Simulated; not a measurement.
# HfO2 (Fm-3m) under uniaxial strain along [110]

Aim: how do the optical modes of HfO2 (Fm-3m) shift and split under this strain?

Program: an electronic-structure code. Level of theory: DFT LDA, scalar-relativistic, plane waves, PAW; PAW set soft_1. Results are calculated unless marked as measured.

## 1. The starting structure

The structure is cubic, space group Fm-3m (No. 225). The conventional cell has a = 5.115 Å, b = 5.115 Å, c = 5.115 Å, α = 90.00°, β = 90.00°, γ = 90.00°. Nearest to O lie 4 Hf at 2.21 Å. Nearest to Hf lie 8 O at 2.21 Å. Farther neighbours and most contacts between anions are not listed.

## 2. A rough relaxation first

A rough relaxation comes first, because large forces or stress need no tight tolerances yet.

Contents of input.yaml:

```yaml
crystal:
  lattice:
    - [0.0, 2.5575, 2.5575]
    - [2.5575, 0.0, 2.5575]
    - [2.5575, 2.5575, 0.0]
  atoms:
    - { symbol: O, position: [0.25, 0.25, 0.25] }
    - { symbol: O, position: [0.75, 0.75, 0.75] }
    - { symbol: Hf, position: [0.0, 0.0, 0.0] }
kpoints:
  mp_grid: { grid: [6, 6, 6] }
hamiltonian:
  xc: lda
  pseudopotentials: { kind: paw, paw: { folder: soft_1 }, xc_functional: pbe }
scf:
  occupations: { method: gaussian, width: 0.1 }
output:
  forces: true
  stress: true
  eigenvalues: true
relax:
  adjacent_minimum: "off"
  f_tol: 0.05
  max_steps: 80
  cell: { stress_tol: 0.5 }
```

On the command line:

```
$ dft run input.yaml --threads 8 --pin off --max-ram 20480MiB --backend cpu --events-out ev --progress --plain --runs-dir out
```

Numbers of over 12 decimals in the logs are rounded to 6 here.

The program printed:

```text
The last accepted step is kept in <dir> (removed where the run ends without a failure and the disk answers)
Engine: dft, aarch64-unknown-linux-gnu
Pseudopotentials: kind: paw
Pseudopotential: O, paw, valence charge 6, recommended cutoff 420 eV (normal), soft_1/O.paw
Pseudopotential: Hf, paw, valence charge 26, recommended cutoff 420 eV (normal), soft_1/Hf.paw
Functional definition: SPW92
[...]
F+E_penalty+E_count = -16593.62036798 eV   max|allowed force component| = 1.523e-17 eV/Å   (the final SCF, on the basis selected at the relaxed cell)
  cell:  # Å, volume = 31.3312 Å³
    - [0, 2.502162, 2.502162]
    - [2.502162, 0, 2.502162]
    - [2.502162, 2.502162, 0]
  atoms:
    - { symbol: O, position: [0.25, 0.25, 0.25] }
    - { symbol: O, position: [0.750000, 0.75, 0.750000] }
    - { symbol: Hf, position: [0, 0, 0] }
[key lines of the parts left out:]
SCF converged after 5 iterations
Free energy (F): -16593.620368 eV
Fermi energy:    17.022478 eV
P = ⅓ Tr σ = -0.4324 GPa (-4.324 kbar)
```

Run time: 2.2 s. Hardware: 8 threads of Arm Neoverse N1, shared host; peak memory 0.32 GiB.

The steps of the relaxation:

| step | energy less that of the first step (eV) | largest force component (eV/Å) | pressure (GPa) | volume (Å³) |
| --- | --- | --- | --- | --- |
| 1 | 0.0000 | 0.0000 | -16.46 | 33.46 |
| 2 | -0.1203 | 0.0000 | 5.06 | 30.80 |
| 3 | -0.1255 | 0.0000 | -0.50 | 31.38 |
| 4 | -0.1258 | 0.0000 | -0.01 | 31.33 |
| 5* | -0.1185 | 0.0000 | -0.43 | 31.33 |

Relaxation steps marked * repeat the geometry before them on a plane-wave basis chosen anew for their cell, so energy and pressure can jump there.

Forces are held to the 48 operations that the run works with; a distortion that breaks them can't arise in this run.

| conventional cell, symmetrised | before | after | change |
| --- | --- | --- | --- |
| a (Å) | 5.115 | 5.004 | -2.2 % |
| b (Å) | 5.115 | 5.004 | -2.2 % |
| c (Å) | 5.115 | 5.004 | -2.2 % |
| volume (Å³/atom) | 11.15 | 10.44 | -6.4 % |

Final coordinates:

```xyz
3
Lattice="0.0000 2.5022 2.5022 2.5022 0.0000 2.5022 2.5022 2.5022 0.0000" Properties=species:S:1:pos:R:3 pbc="T T T"
O     1.2511    1.2511    1.2511
O     3.7532    3.7532    3.7532
Hf    0.0000    0.0000    0.0000
```

A gap read on the k-mesh alone can miss the band edges.

Numbers from this step:

* pressure: -0.4324 GPa
* gap on the k-mesh: 3.658 eV
* volume per atom: 10.44 Å³

In this step the volume went from 11.15 to 10.44 Å³/atom.

## 3. Relaxation

The cell and atoms are relaxed, since residual forces and stress would shift the frequencies.

input.yaml, the sections that differ from step 2:

```yaml
crystal:
  lattice:
    - [0.0, 2.5021624955, 2.5021624955]
    - [2.5021624955, 0.0, 2.5021624955]
    - [2.5021624955, 2.5021624955, 0.0]
  atoms:
    - { symbol: O, position: [0.25, 0.25, 0.25] }
    - { symbol: O, position: [0.75, 0.75, 0.75] }
    - { symbol: Hf, position: [0.0, 0.0, 0.0] }
kpoints:
  mp_grid: { grid: [8, 8, 8] }
scf:
  occupations: { method: gaussian, width: 0.02 }
relax:
  adjacent_minimum: "off"
  f_tol: 0.005
  max_steps: 80
  cell: { stress_tol: 0.05 }
# hamiltonian, output: as in step 2
```

The program printed:

```text
[...]
Crystal: 3 atoms, lattice volume = 31.331 Å³
Basis set: ecut = 420 eV, 609 PW (Γ)
Bands: 23, of which v1, the nominal top of the filled ones, is band 19 counted from 1 (18 counted from 0)
Symmetry: 48 space group operations
[...]
k-points: 29 of 512
[...]
k-point 28: bands = [... 15 lower, 12.5098, 12.5098, 13.6786, 14.9985, 20.0072, 20.3672, 22.5849, 22.5849]
--- Relaxed structure (3 steps of the walk, 3 accepted, 1 SCFs on fresh bases) ---
[...]
cell:  # Å, volume = 31.2840 Å³
    - [0, 2.500908, 2.500908]
    - [2.500908, 0, 2.500908]
    - [2.500908, 2.500908, 0]
  atoms:
    - { symbol: O, position: [0.25, 0.25, 0.25] }
    - { symbol: O, position: [0.750000, 0.750000, 0.750000] }
    - { symbol: Hf, position: [0, 0, 0] }
[key lines of the parts left out:]
SCF converged after 5 iterations
Free energy (F): -16593.620049 eV
Fermi energy:    17.054184 eV
P = ⅓ Tr σ = -0.0126 GPa (-0.126 kbar)
```

The job ended after 2.2 s (8 threads; peak memory 0.34 GiB).

Little changed from the start: no atom moved by 0.005 Å and no cell edge by 0.1 %.

Numbers from this step:

* pressure: -0.01258 GPa
* gap on the k-mesh: 3.661 eV
* volume per atom: 10.43 Å³

In this step the volume went from 10.44 to 10.43 Å³/atom.

## 4. Tight relaxation

Phonons need small forces and stress, so the relaxation is finished with tight tolerances on 8×8×8 k points.

input.yaml, the sections that differ from step 3:

```yaml
crystal:
  lattice:
    - [0.0, 2.5009076333, 2.5009076333]
    - [2.5009076333, 0.0, 2.5009076333]
    - [2.5009076333, 2.5009076333, 0.0]
  atoms:
    - { symbol: O, position: [0.25, 0.25, 0.25] }
    - { symbol: O, position: [0.75, 0.75, 0.75] }
    - { symbol: Hf, position: [0.0, 0.0, 0.0] }
scf:
  occupations: { method: fixed }
relax:
  adjacent_minimum: "off"
  f_tol: 0.001
  max_steps: 60
  cell: { stress_tol: 0.01 }
# kpoints, hamiltonian, output: as in step 3
```

The program printed:

```text
[...]
Crystal: 3 atoms, lattice volume = 31.284 Å³
Basis set: ecut = 420 eV, 609 PW (Γ)
Bands: 23, of which v1, the nominal top of the filled ones, is band 19 counted from 1 (18 counted from 0)
Symmetry: 48 space group operations
[...]
k-points: 29 of 512
[...]
k-point 28: bands = [... 15 lower, 12.5106, 12.5106, 13.6795, 14.9995, 20.0084, 20.3684, 22.5864, 22.5864]
--- Relaxed structure (2 steps of the walk, 2 accepted, 1 SCFs on fresh bases) ---
[...]
cell:  # Å, volume = 31.2825 Å³
    - [0, 2.500866, 2.500866]
    - [2.500866, 0, 2.500866]
    - [2.500866, 2.500866, 0]
  atoms:
    - { symbol: O, position: [0.25, 0.25, 0.25] }
    - { symbol: O, position: [0.750000, 0.750000, 0.750000] }
    - { symbol: Hf, position: [0, 0, 0] }
[key lines of the parts left out:]
SCF converged after 4 iterations
Free energy (F): -16593.620057 eV
Fermi energy:    15.224508 eV
P = ⅓ Tr σ = 0.0014 GPa (0.014 kbar)
```

The job ended after 1.7 s (8 threads; peak memory 0.33 GiB; 7.7 s of CPU time).

Little changed from the start: no atom moved by 0.005 Å and no cell edge by 0.1 %.

This step gave:

```yaml
pressure: 0.001431 GPa
```

The forces vanish by symmetry and the pressure is 0.001 GPa, within the tolerances set. The cell now holds 10.43 Å³/atom.

## 5. Modes at rest

The modes at rest are the reference of the series, and the response to a field gives the dielectric tensor and the Born charges.

input.yaml, the sections that differ from step 4:

```yaml
crystal:
  lattice:
    - [0.0, 2.5008662492, 2.5008662492]
    - [2.5008662492, 0.0, 2.5008662492]
    - [2.5008662492, 2.5008662492, 0.0]
  atoms:
    - { symbol: O, position: [0.25, 0.25, 0.25] }
    - { symbol: O, position: [0.75, 0.75, 0.75] }
    - { symbol: Hf, position: [0.0, 0.0, 0.0] }
output:
  eigenvalues: true
phonons:
  method: dfpt
  dielectric: true
  rigid_motions: translations
# kpoints, hamiltonian, scf: as in step 4
# relax: removed
```

The program printed:

```text
[...]
Crystal: 3 atoms, lattice volume = 31.282 Å³
Basis set: ecut = 420 eV, 609 PW (Γ), exchange–correlation on 48×48×48 points (8 copies of the dense FFT grid, shifted against one another)
Bands: 23, of which v1, the nominal top of the filled ones, is band 19 counted from 1 (18 counted from 0)
Symmetry: 48 space group operations
k-points: 95 of 512 (irreducible under 4 space group operations, time reversal used)
[...]
SCF iter   1: F=—  HF=-16594.311838 eV  |F-HF|=—  |Δ(HF+E_count)|=         —  Δρ=9.06e-2  dr2=1.96e0  ethr=3.10e-3  ⟨swp⟩=4.0  Hψ=7195  notcnv=0  defer=184
[...]
SCF iter   9: F=-16593.620059 eV  HF=-16593.620059 eV  |F-HF|=4.73e-11  |Δ(HF+E_count)|=  9.09e-11  Δρ=2.45e-7  dr2=2.00e-11  ethr=1.00e-12  ⟨swp⟩=8.4  Hψ=15013  notcnv=0
SCF 1 converged in 9 iterations: F = -16593.620059 eV  dr2 = 2.00e-11
[...]
DFPT response loops at Γ: preconditioner auto → none (the input reference at scf.mixing.eps_inf says where Resta's filter doesn't serve); β = 0.50; Broyden in place of MSR1
SCF converged after 9 iterations
Free energy (F): -16593.620059 eV
[...]
Internal energy: -16593.620059 eV  (E = F + TS)
E sigma→0 (E₀):  -16593.620059 eV
Fermi energy:    15.224507 eV
[...]
--- Band table (eV; the first three rows and the last of 95) ---
  k-point 0: bands = [... 15 lower, 9.4991, 14.5762, 14.5762, 14.5762, 18.9887, 18.9887, 21.1487, 26.0868]
  k-point 1: bands = [... 15 lower, 9.9831, 14.1086, 14.2603, 14.2603, 19.3145, 19.3145, 21.7498, 25.3066]
  k-point 2: bands = [... 15 lower, 11.0678, 13.1688, 13.7064, 13.7064, 19.7912, 19.7912, 22.3357, 24.7326]
  k-point 94: bands = [... 15 lower, 12.5106, 12.5106, 13.6795, 14.9995, 20.0084, 20.3684, 22.5864, 22.5864]
--- Phonons (Γ-DFPT): 2 representative perturbations + reference, on 95 of 512 k-points (Σ response iterations 9) ---
  k mesh reduced under 4 symmetry operations, with k and −k counted as one. Each operation leaves every solved perturbation unchanged. A smaller set is not considered because the run solves the response to a homogeneous field
  ASR residual: 1.112e-4 → 0.000e0 eV/Å²; symmetrization residual: 6.142e-7 eV/Å²
  ASR residual per site (eV/Å²): 2.88e-5 2.88e-5 1.11e-4
  Γ frequencies (cm⁻¹): 0.00 0.00 0.00 248.35 248.35 248.35 596.47 596.47 596.47
  ε∞ (high-frequency dielectric tensor):
        5.395184     0.000000    -0.000000
        0.000000     5.395184     0.000000
        0.000000     0.000000     5.395184
  ε⁰ (static dielectric tensor: ions relaxed, cell fixed):
       34.759922     0.000000     0.000000
        0.000000    34.759922     0.000000
        0.000000     0.000000    34.759922
  ε⁰ − ε∞ (ionic part):
       29.364738     0.000000     0.000000
        0.000000    29.364738     0.000000
        0.000000     0.000000    29.364738
  softest optical mode at Γ: 248.35 cm⁻¹; the repairs (sum rule, projections) moved no ω² at Γ by more than (0.76 cm⁻¹)²
  Born effective charges Z* (e; rows j = field, columns β = displacement):
    site 0:
        -2.79476    0.00000   -0.00000
        -0.00000   -2.79476   -0.00000
         0.00000    0.00000   -2.79476
    site 1:
        -2.79476    0.00000   -0.00000
         0.00000   -2.79476    0.00000
        -0.00000    0.00000   -2.79476
    site 2:
         5.58953   -0.00000    0.00000
         0.00000    5.58953    0.00000
        -0.00000   -0.00000    5.58953
  Z* charge neutrality: 2.393e-5 e pre-enforcement
  k-mesh period / interband length: 28.3 Å / 1.35 Å = 20.98 at k = (0.0000, 0.0000, 0.0000), direct gap 4.413 eV — 14 or more, which is no proof of convergence
  optical modes at Γ without the LO–TO term, one row a degenerate level:
      ω (cm⁻¹)  modes    IR ((D/Å)²/amu)
        248.35      3            79.6941
        596.47      3             0.0000
  optical modes at Γ + LO–TO along q̂ = [1.0000, 0.0000, 0.0000]:
      ω (cm⁻¹)  modes    IR ((D/Å)²/amu)
        248.35      2            53.1294
        596.47      3             0.0000
        630.38      1            26.5647
  optical modes at Γ + LO–TO along q̂ = [0.0000, 1.0000, 0.0000]:
      ω (cm⁻¹)  modes    IR ((D/Å)²/amu)
        248.35      2            53.1294
        596.47      3             0.0000
        630.38      1            26.5647
  optical modes at Γ + LO–TO along q̂ = [0.0000, 0.0000, 1.0000]:
      ω (cm⁻¹)  modes    IR ((D/Å)²/amu)
        248.35      2            53.1294
        596.47      3             0.0000
        630.38      1            26.5647
```

The job ended after 11 s (8 threads; peak memory 0.58 GiB).

Reading the cycles: dr2 is the Hartree energy of the density residual (eV), the measure of convergence; HF is the Harris–Foulkes estimate of the energy, which meets the free energy F at convergence.

Numbers from this step:

```
sum-rule residual before enforcement                    : 1.11e-4 eV/Å²
miss of the charge sum rule                             : 2.39e-5 e
point group                                             : m-3m
highest optical mode at the zone centre (no LO-TO term) : 596.5 cm⁻¹
lowest optical zone-centre mode                         : 248.3 cm⁻¹
mean high-frequency dielectric constant                 : 5.395
largest Born charge (third of the trace)                : 5.590 e
mean static dielectric constant                         : 34.76
top of the zone-centre spectrum with the field          : 630.4 cm⁻¹
```

Without the LO-TO term. Patterns of degenerate modes are one choice out of their space. Modes at Γ, with each element's share of the kinetic energy:

| mode | frequency (cm⁻¹) | symmetry | O % | Hf % |
| --- | --- | --- | --- | --- |
| 1 | 0.0 | acoustic | 15 | 85 |
| 2 | 0.0 | acoustic | 15 | 85 |
| 3 | 0.0 | acoustic | 15 | 85 |
| 4 | 248.3 | T1u | 85 | 15 |
| 5 | 248.3 | T1u | 85 | 15 |
| 6 | 248.3 | T1u | 85 | 15 |
| 7 | 596.5 | T2g | 100 | 0 |
| 8 | 596.5 | T2g | 100 | 0 |
| 9 | 596.5 | T2g | 100 | 0 |

Displacements in mode 6 (248.3 cm⁻¹), the largest set to 1:
```
O1   1.00  0.31  0.02
O2   1.00  0.31  0.02
Hf3 -0.18 -0.06  0.00
```

Displacements in mode 7 (596.5 cm⁻¹), the largest set to 1:
```
O1   1.00  0.00  0.00
O2  -1.00  0.00  0.00
Hf3  0.00  0.00  0.00
```

Optical modes at the zone centre, without and with the macroscopic field of the longitudinal modes; each column is sorted by frequency, so a row need not hold one and the same mode. Modes with and without the field, by row:

| rank among optical modes | no field (cm⁻¹) | q along (1, 0, 0) (cm⁻¹) |
| --- | --- | --- |
| 1 | 248.3 | 248.3 |
| 2 | 248.3 | 248.3 |
| 3 | 248.3 | 596.5 |
| 4 | 596.5 | 596.5 |
| 5 | 596.5 | 596.5 |
| 6 | 596.5 | 630.4 |

Born charge (rows field, columns displacement) (e), principal values of the symmetric part by kind of site:

| atom | atoms with these values | low | middle | high | mean |
| --- | --- | --- | --- | --- | --- |
| O1 | 2 | -2.79 | -2.79 | -2.79 | -2.79 |
| Hf3 | 1 | 5.59 | 5.59 | 5.59 | 5.59 |

In full for Hf3:

```
5.59 0.00 0.00
0.00 5.59 0.00
0.00 0.00 5.59
```

High-frequency dielectric tensor:

```
5.40 0.00 0.00
0.00 5.40 0.00
0.00 0.00 5.40
```

Static dielectric tensor (ions relaxed, fixed cell):

```
34.76  0.00  0.00
 0.00 34.76  0.00
 0.00  0.00 34.76
```

Transverse modes. Lines of the infrared spectrum (strongest = 100):

| position (cm⁻¹) | label | relative intensity |
| --- | --- | --- |
| 248 | T1u | 100 |
| 596 | T2g | 0.0 |

Before it was imposed, the acoustic sum rule was missed by 1.1e-4 eV/Å² and the charge sum rule by 2.4e-5 e. Small misses are needed for a sound result but don't prove that mesh and cutoff are converged. The lowest optical mode is real, 248 cm⁻¹.

## 6. Relaxation of a member: uniaxial strain of +4 % along [110]

The cell takes a uniaxial strain of +4 % along [110]. The strained length and the angles are held, while the rest of the cell and the atoms relax.

input.yaml, the sections that differ from step 5:

```yaml
crystal:
  lattice:
    - [0.0729640688, 2.5279368303, 2.4964356547]
    - [2.5279368303, 0.0729640688, 2.4964356547]
    - [2.6009008992, 2.6009008992, 0.0]
  atoms:
    - { symbol: O, position: [0.2462396527, 0.2462396527, 0.2537603473] }
    - { symbol: O, position: [0.7537603473, 0.7537603473, 0.7462396527] }
    - { symbol: Hf, position: [0.0, 0.0, 0.0] }
  conventional_axes: [[0, 0, 1], [1, -1, 0], [1, 1, -1]]
output:
  forces: true
  stress: true
  eigenvalues: true
relax:
  adjacent_minimum: "off"
  f_tol: 0.001
  max_steps: 60
  cell: { stress_tol: 0.01, fix: [a, angles] }
# kpoints, hamiltonian, scf: as in step 5
# phonons: removed
```

The program printed:

```text
[...]
Crystal: 3 atoms, lattice volume = 31.880 Å³
Basis set: ecut = 420 eV, 627 PW (Γ)
Bands: 23, of which v1, the nominal top of the filled ones, is band 19 counted from 1 (18 counted from 0)
Symmetry: 8 space group operations
[...]
k-points: 95 of 512
[...]
--- Relaxed structure (6 steps of the walk, 6 accepted, 2 SCFs on fresh bases) ---
[...]
cell:  # Å, volume = 31.6820 Å³
    - [0.080055, 2.520846, 2.495328]
    - [2.520846, 0.080055, 2.495328]
    - [2.600901, 2.600901, 5.209257108053384e-11]
  atoms:
    - { symbol: O, position: [0.245150, 0.245150, 0.254850] }
    - { symbol: O, position: [0.754850, 0.754850, 0.745150] }
    - { symbol: Hf, position: [-1.1581335124059344e-19, -1.158133512423206e-19, 1.1581335123842811e-19] }
[key lines of the parts left out:]
SCF converged after 6 iterations
Free energy (F): -16593.583399 eV
Fermi energy:    15.041346 eV
P = ⅓ Tr σ = -3.1806 GPa (-31.806 kbar)
```

The job ended after 8.1 s (8 threads; peak memory 0.41 GiB).

Step by step:

| step | energy less that of the first step (eV) | largest force component (eV/Å) | pressure (GPa) | volume (Å³) |
| --- | --- | --- | --- | --- |
| 1 | 0.0000 | 0.0548 | -4.81 | 31.88 |
| 2 | -0.0024 | 0.0543 | -3.11 | 31.67 |
| 3 | -0.0026 | 0.0065 | -3.11 | 31.68 |
| 4 | -0.0026 | 0.0014 | -3.22 | 31.69 |
| 5 | -0.0026 | 0.0000 | -3.19 | 31.69 |
| 6* | -0.0017 | 0.0000 | -3.24 | 31.69 |
| 7 | -0.0017 | 0.0001 | -3.18 | 31.68 |
| 8* | -0.0017 | 0.0001 | -3.18 | 31.68 |

Relaxation steps marked * repeat the geometry before them on a plane-wave basis chosen anew for their cell, so energy and pressure can jump there.

The run keeps the 8 symmetry operations that it works with, so distortions that break them were not tested.

| conventional cell, symmetrised | before | after | change |
| --- | --- | --- | --- |
| a (Å) | 3.472 | 3.452 | -0.6 % |
| b (Å) | 3.678 | 3.678 | +0.0 % |
| c (Å) | 4.993 | 4.991 | -0.0 % |
| volume (Å³/atom) | 10.63 | 10.56 | -0.6 % |

Final coordinates:

```
O Hf
1.0
     0.08006    2.52085    2.49533
     2.52085    0.08006    2.49533
     2.60090    2.60090    0.00000
O Hf
2 1
Direct
  0.24515 0.24515 0.25485
  0.75485 0.75485 0.74515
  0.00000 0.00000 0.00000
```

Numbers from this step:

- pressure: -3.181 GPa
- gap on the k-mesh: 3.561 eV
- volume per atom: 10.56 Å³

The largest force component left is 0.12 meV/Å.

(Continued in part 2 of 2.)

[Logs are printed without paths, hosts, clocks, repeated set-up lines and the standing remarks that a program may print on its own settings, such as how far it seeks lower states.]

[Hosts, paths, dates, database ids (printed as entryN), source tags and the programs' standing remarks are cut or masked in the printed files.]
